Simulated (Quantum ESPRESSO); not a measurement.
# Calculated records

```json
{"subject": "GaSb (F-43m): phonons by linear response", "lattice_ang": [[-3.0234, 0.0, 3.0234], [0.0, 3.0234, 3.0234], [-3.0234, 3.0234, 0.0]], "atoms": [["Ga", 0.0, 0.0, 0.0], ["Sb", 0.25, 0.25, 0.25]], "method": "DFT LDA, scalar-relativistic, plane waves, PseudoDojo norm-conserving pseudopotentials", "program": "Quantum ESPRESSO 7.5", "settings_of_one_run": "cutoff 92 Ry, 8×8×8 k-mesh, fixed occupations, response threshold 1.00e-18, field response on, 2×2×2 q-mesh", "notes": "The database entry behind the starting cell differs from later determinations by our own check (about 0.4 % long). These are harmonic frequencies at zero temperature: anharmonic shifts and linewidths and thermal expansion are left out. Spin-orbit coupling is left out, which can matter for the heavy elements here. The q mesh stands for a supercell only 8.6 Å across, so branches between the solved wavevectors are rough.", "results": {"space_group_after_relaxation": "F-43m", "volume_per_atom": "27.6 Å³", "gap_on_the_k_mesh": "0.466 eV", "highest_optical_zone_centre_mode_no_lo_to_term": "226.4 cm⁻¹", "highest_mode_moved_by_the_lo_to_term": "232.7 cm⁻¹", "mean_high_frequency_dielectric_constant": "19.0", "largest_born_charge_in_size_third_of_the_trace": "1.66 e", "mean_static_dielectric_constant": "20.1", "q_mesh": "2×2×2", "lowest_mode_on_the_q_mesh_acoustic_ones_at_the_zone_centre_apart": "43.0 cm⁻¹", "zero_point_energy_per_atom": "27.4 meV", "heat_capacity_at_300_k": "23.7 J/(mol atoms K)", "vibrational_entropy_at_300_k": "38.8 J/(mol atoms K)", "imaginary_modes_on_the_q_mesh": "none"}}
```

Measured cost of this study's runs, whether or not they are used above (LDA, GaSb, 2 atoms), on shared hosts:

| program | run | k-mesh | cutoff | q-mesh | hardware | runs | wall time |
| --- | --- | --- | --- | --- | --- | --- | --- |
| Quantum ESPRESSO's pw.x | SCF | 6×6×6 | 92 Ry | – | 4 MPI ranks of Intel Xeon 6975P-C (Granite Rapids) | 1 | 5.8 s |
| Quantum ESPRESSO's pw.x | cell relaxation | 10×10×10 | 110 Ry | – | 4 MPI ranks of Intel Xeon 6975P-C (Granite Rapids) | 1 | 3.3 min |
| Quantum ESPRESSO's pw.x | SCF | 8×8×8 | 92 Ry | – | 4 MPI ranks of Intel Xeon 6975P-C (Granite Rapids) | 3 | 14 s each |
| Quantum ESPRESSO's ph.x | phonons by linear response | 8×8×8 | 92 Ry | 2×2×2 | 4 MPI ranks of Intel Xeon 6975P-C (Granite Rapids) | 1 | 36 min |
| Quantum ESPRESSO's q2r.x | real-space force constants | 8×8×8 | 92 Ry | 2×2×2 | 1 thread of Intel Xeon 6975P-C (Granite Rapids) | 1 | 0.65 s |
| Quantum ESPRESSO's matdyn.x | phonon dispersion | 8×8×8 | 92 Ry | 2×2×2 | 1 thread of Intel Xeon 6975P-C (Granite Rapids) | 2 | 0.63 s each |
| Quantum ESPRESSO's matdyn.x | phonon density of states | 8×8×8 | 92 Ry | 2×2×2 | 1 thread of Intel Xeon 6975P-C (Granite Rapids) | 1 | 3.8 s |
| Quantum ESPRESSO's dynmat.x | zone-centre modes, IR and Raman | 8×8×8 | 92 Ry | – | 1 thread of Intel Xeon 6975P-C (Granite Rapids) | 4 | 0.61 to 0.62 s each |
| Quantum ESPRESSO's ph.x | phonons by linear response | 8×8×8 | 92 Ry | – | 4 MPI ranks of Intel Xeon 6975P-C (Granite Rapids) | 2 | 6.7 to 6.9 min each |

Each time is that of one step. Some steps read the files of earlier runs, which need not all be listed here.

[Host names and launcher messages were left out of these logs when they were recorded.]

[Logs are printed without paths, hosts, clocks, repeated set-up lines and the standing remarks that a program may print on its own settings, such as how far it seeks lower states.]

[Hosts, paths, dates, database ids (printed as entryN), source tags and the programs' standing remarks are cut or masked in the printed files.]
